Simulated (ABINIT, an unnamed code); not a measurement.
## K2Te (Fm-3m): G0W0 on several meshes in ABINIT

Aim: the GW shift of K2Te (Fm-3m) against the k mesh.

Method: LDA and many-body steps on it, plane waves, in ABINIT 10.8.3.

The database entry behind the starting cell differs from later determinations by our own check (0.1 to 0.3 % short, probably kX units), so it need not match the best structure at ambient conditions.

## (1) Set-up

Symmetry: Fm-3m, No. 225, cubic system. The conventional cell has a = 8.152 Å, b = 8.152 Å, c = 8.152 Å, α = 90.00°, β = 90.00°, γ = 90.00°. Nearest to K lie 4 Te at 3.53 Å. Te has 8 K at 3.53 Å nearest. Farther neighbours and most contacts between anions are not listed.

The cell and positions come from the Crystallography Open Database and are kept as given unless a step says otherwise. Spin-orbit coupling is left out unless a step names it.

## (2) Empty states on the mesh, 2×2×2 mesh, 265 bands

This step: ABINIT 10.8.3; DFT, LDA, plane waves, norm-conserving pseudopotentials.

The sums over transitions need many empty states on a uniform mesh; this step solves for them.

Contents of run.abi:

```
acell 3*1.0 Angstrom
rprim 
  -0.000000000000 4.076000000000 4.076000000000
  4.076000000000 -0.000000000000 4.076000000000
  4.076000000000 4.076000000000 -0.000000000000
ntypat 2
znucl 19 52
natom 3
typat 1 1 2
xred 
  0.250000000000 0.250000000000 0.250000000000
  0.750000000000 0.750000000000 0.750000000000
  0.000000000000 0.000000000000 0.000000000000
pp_dirpath "pseudos"
pseudos "K.upf, Te.upf"
ecut 39
ngkpt 2 2 2
nshiftk 1
shiftk 0 0 0
kptopt 1
chksymbreak 0
iscf -2
irdden 1
istwfk *1
nband 265
nbdbuf 24
tolwfr 1e-09
nstep 60
prtvol 0
indata_prefix "in"
outdata_prefix "out"
tmpdata_prefix "tmp"
```

Launch:

```sh
$ OMP_NUM_THREADS=1 mpirun -n 3 abinit run.abi > log
```

Numbers of over 12 decimals in the logs are rounded to 6 here.

Output:

```text
.Version 10.8.3 of ABINIT. v10.8.2 released Aug 2026.

 Symmetries : space group Fm -3 m (#225); Bravais cF (face-center cubic)
[... echo of the input left out ...]
== DATASET  1 ==================================================================
-   mpi_nproc: 3, omp_nthreads: 1 (-1 if OMP is not activated)

--- !DatasetInfo
iteration_state: {dtset: 1, }
dimensions: {natom: 3, nkpt: 3, mband: 265, nsppol: 1, nspinor: 1, nspden: 1, mpw: 10777, }
cutoff_energies: {ecut:  39.0, pawecutdg:  -1.0, }
[...]
2.86496    2.86496    2.87837    2.89587    2.89591    2.89608    2.89720    2.89743
   2.90940    2.90964    2.91044    2.91287    2.91312    2.91399    2.91543    2.91608
   2.91797
 prteigrs : prtvol=0 or 1, do not print more k-points.

== END DATASET(S) ==============================================================
================================================================================

 -outvars: echo values of variables after computation  --------
            nband         265
             nkpt           3
          spgroup         225
 [... the other variables as echoed above ...]

 Calculation completed.
```

Wall time 4.1 min (3 MPI ranks of Intel Xeon Platinum 8259CL at 2.50GHz (Skylake/Cascade Lake), shared host); peak memory 0.45 GiB; 12 min of CPU time.

Numbers from this step:

| Quantity | Value |
| --- | --- |
| gap | 1.962 eV |
| k of the valence top | 0.5, 0, 0 |
| k of the conduction bottom | 0, 0, 0 |
| least direct gap | 2.020 eV |
| k points computed | 3 |
| lowest point of the top converged band, above the valence top | 74.2087 eV |

On this mesh the gap is 1.962 eV.

The density comes from a self-consistent run that is not shown.

## (3) Screening, 2×2×2 mesh, 110 bands, screening to 114.3 eV

The RPA dielectric matrix is built and inverted for each q.

This step: RPA screening on LDA, plane waves, norm-conserving pseudopotentials.

Changes to run.abi since step 2:

```diff
@@ -21,10 +21,11 @@
 chksymbreak 0
-iscf -2
-irdden 1
 istwfk *1
-nband 265
-nbdbuf 24
-tolwfr 1e-09
-nstep 60
-prtvol 0
+occopt 1
+irdwfk 1
+optdriver 3
+nband 110
+ecuteps 4.2
+inclvkb 2
+awtr 1
+symchi 1
 indata_prefix "in"
```

Launch:

```sh
$ OMP_NUM_THREADS=1 mpirun -n 4 abinit run.abi > log
```

Output:

```text
.Version 10.8.3 of ABINIT. v10.8.2 released Aug 2026.

 Symmetries : space group Fm -3 m (#225); Bravais cF (face-center cubic)
[... echo of the input left out ...]
== DATASET  1 ==================================================================
-   mpi_nproc: 4, omp_nthreads: 1 (-1 if OMP is not activated)

--- !DatasetInfo
iteration_state: {dtset: 1, }
dimensions: {natom: 3, nkpt: 3, mband: 110, nsppol: 1, nspinor: 1, nspden: 1, mpw: 10777, }
cutoff_energies: {ecut:  39.0, pawecutdg:  -1.0, }
electrons: {nelect:   4.20000000E+01, charge:   0.00000000E+00, occopt:   1.00000000E+00, tsmear:   1.00000000E-02, }

 SCREENING: Calculation of the susceptibility and dielectric matrices

 Based on a program developped by R.W. Godby, V. Olevano, G. Onida, and L. Reining.
 Incorporated in ABINIT by V. Olevano, G.-M. Rignanese, and M. Torrent.
.Using double precision arithmetic ; gwpc =  8

[... cell and pseudopotentials left out ...]
--------------------------------------------------------------------------------

 ==== K-mesh for the wavefunctions ====
 Number of points in the irreducible wedge :     3
[... list of points left out ...]
 Together with 48 symmetry operations and time-reversal symmetry
 yields     8 points in the full Brillouin Zone.

 ==== Q-mesh for the screening function ====
 Number of points in the irreducible wedge :     3
[... list of points left out ...]
 Together with 48 symmetry operations and time-reversal symmetry
 yields     8 points in the full Brillouin Zone.

 setmesh: FFT mesh size selected  =    45x   45x   45
          total number of points  =        91125

 vcoul_init : cutoff-mode = AUXILIARY_FUNCTION
 q-points for optical limit:   1
     1)      0.000010    0.000020    0.000030

- screening: taking advantage of time-reversal symmetry
- Maximum band index for partially occupied states nbvw = 21
- Remaining bands to be divided among processors   nbcw = 89
- Number of bands treated by each node ~22

 Number of electrons calculated from density =   42.0000; Expected =   42.0000
 average of density, n =  0.045954
 r_s =    1.7319
 omega_plasma =   20.6783 [eV]

 calculating chi0 at frequencies [eV] :
  1    0.000000E+00    0.000000E+00
  2    0.000000E+00    2.067834E+01

--------------------------------------------------------------------------------
  q-point number  1        q = ( 0.000000, 0.000000, 0.000000) [r.l.u.]
--------------------------------------------------------------------------------
[... chi0 elements left out ...]
 For q-point:  0.000010 0.000020 0.000030
  dielectric constant =   4.7979
  dielectric constant without local fields =   5.9917

  Average fulfillment of the sum rule on Im[epsilon] for q-point    1 :     45.51  [%]
[... wings left out ...]
  q-point number  2        q = ( 0.500000, 0.000000, 0.000000) [r.l.u.]
--------------------------------------------------------------------------------
[... chi0 elements left out ...]
  Average fulfillment of the sum rule on Im[epsilon] for q-point    2 :     50.25  [%]

 [... 1 further q-points ...]
```

Wall time 22 s (4 MPI ranks); peak memory 1.4 GiB.

Numbers from this step:

```yaml
eps_infinity_with_local_fields_on_this_mesh_along_the_program_s_q_direction: 4.798
the_same_without_local_fields: 5.992
plasma_frequency: 20.68 eV
plane_waves_in_the_screening_matrix: 339
```

Local fields lower ε∞ by 20 %. On a Γ-centred mesh this coarse the value itself is usually too large, while a short band sum pulls it down.

## (4) 2×2×2

The self-energy is evaluated for the states that the input lists, and the levels follow from it, in one-shot runs by the linearised quasiparticle equation.

This step: G0W0 on LDA, plane waves, norm-conserving pseudopotentials.

Changes to run.abi since step 3:

```diff
@@ -24,8 +24,17 @@
 irdwfk 1
-optdriver 3
+optdriver 4
 nband 110
+gwcalctyp 0
+ecutsigx 39
+symsigma 1
+nkptgw 2
+kptgw 
+  0.5000000000 0.0000000000 0.0000000000
+  0.0000000000 0.0000000000 0.0000000000
+bdgw 
+  20 23
+  19 24
 ecuteps 4.2
-inclvkb 2
-awtr 1
-symchi 1
+irdscr 1
+ppmodel 1
 indata_prefix "in"
```

Output:

```text
.Version 10.8.3 of ABINIT. v10.8.2 released Aug 2026.

 Symmetries : space group Fm -3 m (#225); Bravais cF (face-center cubic)
[... echo of the input left out ...]
== DATASET  1 ==================================================================
-   mpi_nproc: 4, omp_nthreads: 1 (-1 if OMP is not activated)

--- !DatasetInfo
iteration_state: {dtset: 1, }
dimensions: {natom: 3, nkpt: 3, mband: 110, nsppol: 1, nspinor: 1, nspden: 1, mpw: 10777, }
cutoff_energies: {ecut:  39.0, pawecutdg:  -1.0, }
electrons: {nelect:   4.20000000E+01, charge:   0.00000000E+00, occopt:   1.00000000E+00, tsmear:   1.00000000E-02, }

 SIGMA: Calculation of the GW corrections

 Based on a program developped by R.W. Godby, V. Olevano, G. Onida, and L. Reining.
 Incorporated in ABINIT by V. Olevano, G.-M. Rignanese, and M. Torrent.
.Using double precision arithmetic ; gwpc =  8

[... cell and pseudopotentials left out ...]
--------------------------------------------------------------------------------

 ==== K-mesh for the wavefunctions ====
 Number of points in the irreducible wedge :     3
[... list of points left out ...]
 Together with 48 symmetry operations and time-reversal symmetry
 yields     8 points in the full Brillouin Zone.

 ==== Q-mesh for screening function ====
 Number of points in the irreducible wedge :     3
[... list of points left out ...]
 Together with 48 symmetry operations and time-reversal symmetry
 yields     8 points in the full Brillouin Zone.

 vcoul_init : cutoff-mode = AUXILIARY_FUNCTION
 q-points for optical limit:   1
     1)      0.000010    0.000020    0.000030
 setmesh: FFT mesh size selected  =    64x   64x   64
          total number of points  =       262144

 Number of electrons calculated from density =   42.0000; Expected =   42.0000
 average of density, n =  0.045954
 r_s =    1.7319
 omega_plasma =   20.6783 [eV]

 === KS Band Gaps ===
  >>>> For spin  1
   Minimum direct gap =   2.0205 [eV], located at k-point      :   0.0000  0.0000  0.0000
   Fundamental gap    =   1.9619 [eV], Top of valence bands at :   0.5000  0.0000  0.0000
                                       Bottom of conduction at :   0.0000  0.0000  0.0000
 SIGMA fundamental parameters:
 PLASMON POLE MODEL  1
 number of plane-waves for SigmaX                10777
 number of plane-waves for SigmaC and W            339
 number of plane-waves for wavefunctions         10777
 number of bands                                   110
 number of independent spin polarizations            1
 number of spinorial components                      1
 number of k-points in IBZ                           3
 number of q-points in IBZ                           3
 number of symmetry operations                      48
 number of k-points in BZ                            8
 number of q-points in BZ                            8
 number of frequencies for dSigma/dE                 9
 frequency step for dSigma/dE [eV]                0.25
 number of omega for Sigma on real axis              0
 max omega for Sigma on real axis  [eV]           0.00
 zcut for avoiding poles [eV]                     0.10

 EPSILON^-1 parameters (SCR file):
 dimension of the eps^-1 matrix on file            339
 dimension of the eps^-1 matrix used               339
 number of plane-waves for wavefunctions         10777
 number of bands                                   110
 number of q-points in IBZ                           3
 number of frequencies                               2
 number of real frequencies                          1
 number of imag frequencies                          1

 matrix elements of self-energy operator (all in [eV])

 Perturbative Calculation

--- !SelfEnergy_ee
iteration_state: {dtset: 1, }
kpoint     : [   0.500,    0.000,    0.000, ]
spin       : 1
KS_gap     :    3.786
QP_gap     :    5.203
Delta_QP_KS:    1.417
data: !SigmaeeData |
     Band     E0 <VxcDFT>   SigX SigC(E0)      Z dSigC/dE  Sig(E)    E-E0       E
       20   1.353 -11.612 -13.582   1.447   0.794  -0.260 -12.027  -0.416   0.937
       21   1.353 -11.612 -13.582   1.447   0.794  -0.260 -12.027  -0.416   0.937
       22   5.139  -7.490  -3.309  -2.965   0.824  -0.214  -6.489   1.001   6.140
       23   5.844  -7.187  -3.302  -2.890   0.822  -0.217  -6.369   0.818   6.662

--- !SelfEnergy_ee
iteration_state: {dtset: 1, }
kpoint     : [   0.000,    0.000,    0.000, ]
spin       : 1
KS_gap     :    2.020
QP_gap     :    3.269
Delta_QP_KS:    1.248
data: !SigmaeeData |
     Band     E0 <VxcDFT>   SigX SigC(E0)      Z dSigC/dE  Sig(E)    E-E0       E
       19   1.294 -11.435 -13.380   1.434   0.794  -0.259 -11.841  -0.406   0.888
       20   1.294 -11.435 -13.380   1.434   0.794  -0.259 -11.841  -0.406   0.888
       21   1.294 -11.435 -13.380   1.434   0.794  -0.259 -11.841  -0.406   0.888
       22   3.315  -6.857  -3.076  -2.766   0.830  -0.205  -6.015   0.842   4.157
       23   6.207  -8.430  -3.601  -3.022   0.820  -0.219  -6.948   1.483   7.689
       24   6.207  -8.430  -3.601  -3.022   0.820  -0.219  -6.948   1.483   7.689

== END DATASET(S) ==============================================================
================================================================================

 -outvars: echo values of variables after computation  --------
           etotal      0.0000000000E+00
            nband         110
             nkpt           3
          spgroup         225
 [... the other variables as echoed above ...]

 Calculation completed.
```

Wall time 14 s (4 MPI ranks); peak memory 1.4 GiB.

Numbers from this step:

```
G0W0 gap on the points computed              : 3.220 eV
starting gap on the mesh                     : 1.962 eV
k of the valence top                         : 0.5, 0, 0
k of the conduction bottom                   : 0, 0, 0
Z at the valence top                         : 0.794
Z at the conduction bottom                   : 0.83
least direct G0W0 gap on the computed points : 3.269 eV
```

The gap on the mesh goes from 1.96 eV to 3.22 eV, a correction of +1.26 eV.

## (5) Empty states on the mesh, 4×4×4 mesh, 120 bands

This step: DFT, LDA, plane waves, norm-conserving pseudopotentials.

Changes to run.abi since step 4:

```diff
@@ -16,3 +16,3 @@
 ecut 39
-ngkpt 2 2 2
+ngkpt 4 4 4
 nshiftk 1
@@ -21,20 +21,10 @@
 chksymbreak 0
+iscf -2
+irdden 1
 istwfk *1
-occopt 1
-irdwfk 1
-optdriver 4
-nband 110
-gwcalctyp 0
-ecutsigx 39
-symsigma 1
-nkptgw 2
-kptgw 
-  0.5000000000 0.0000000000 0.0000000000
-  0.0000000000 0.0000000000 0.0000000000
-bdgw 
-  20 23
-  19 24
-ecuteps 4.2
-irdscr 1
-ppmodel 1
+nband 120
+nbdbuf 10
+tolwfr 1e-09
+nstep 60
+prtvol 0
 indata_prefix "in"
```

Output:

```text
.Version 10.8.3 of ABINIT. v10.8.2 released Aug 2026.

 Symmetries : space group Fm -3 m (#225); Bravais cF (face-center cubic)
[... echo of the input left out ...]
== DATASET  1 ==================================================================
-   mpi_nproc: 4, omp_nthreads: 1 (-1 if OMP is not activated)

--- !DatasetInfo
iteration_state: {dtset: 1, }
dimensions: {natom: 3, nkpt: 8, mband: 120, nsppol: 1, nspinor: 1, nspden: 1, mpw: 10777, }
cutoff_energies: {ecut:  39.0, pawecutdg:  -1.0, }
[...]
1.47976    1.48273    1.48273    1.48326    1.48326    1.48326    1.54370    1.54370
   1.54370    1.57665    1.57667    1.57879    1.57879    1.57880    1.58790    1.62072
 prteigrs : prtvol=0 or 1, do not print more k-points.

== END DATASET(S) ==============================================================
================================================================================

 -outvars: echo values of variables after computation  --------
            nband         120
             nkpt           8
          spgroup         225
 [... the other variables as echoed above ...]

 Calculation completed.
```

Wall time 2.1 min (4 MPI ranks); peak memory 0.6 GiB.

This step gave:

| Quantity | Value |
| --- | --- |
| gap | 1.962 eV |
| k of the valence top | 0.5, 0, 0 |
| k of the conduction bottom | 0, 0, 0 |
| least direct gap | 2.020 eV |
| k points computed | 8 |
| lowest point of the top converged band, above the valence top | 38.31 eV |

On this mesh the gap is 1.962 eV.

(Continued in part 2 of 2.)

[Paths, hosts, dates, memory and timing lines, banners, echoed tables and standing remarks are left out of the program output.]

[Logs are printed without paths, hosts, clocks, repeated set-up lines and the standing remarks that a program may print on its own settings, such as how far it seeks lower states.]

[Runs of the session that timed out or met a known fault of the program may be left out.]

[Hosts, paths, dates, database ids (printed as entryN), source tags and the programs' standing remarks are cut or masked in the printed files.]

[G0W0 gaps are taken among the corrected bands and points alone; a level outside them can change the order at an edge.]

[Where the unnamed code stands beside ABINIT at settings called matched, ABINIT's density can come from a denser mesh and the files from another edition; pairs whose starting gaps differed by over 0.03 eV were left out, so agreement reads better than it is.]
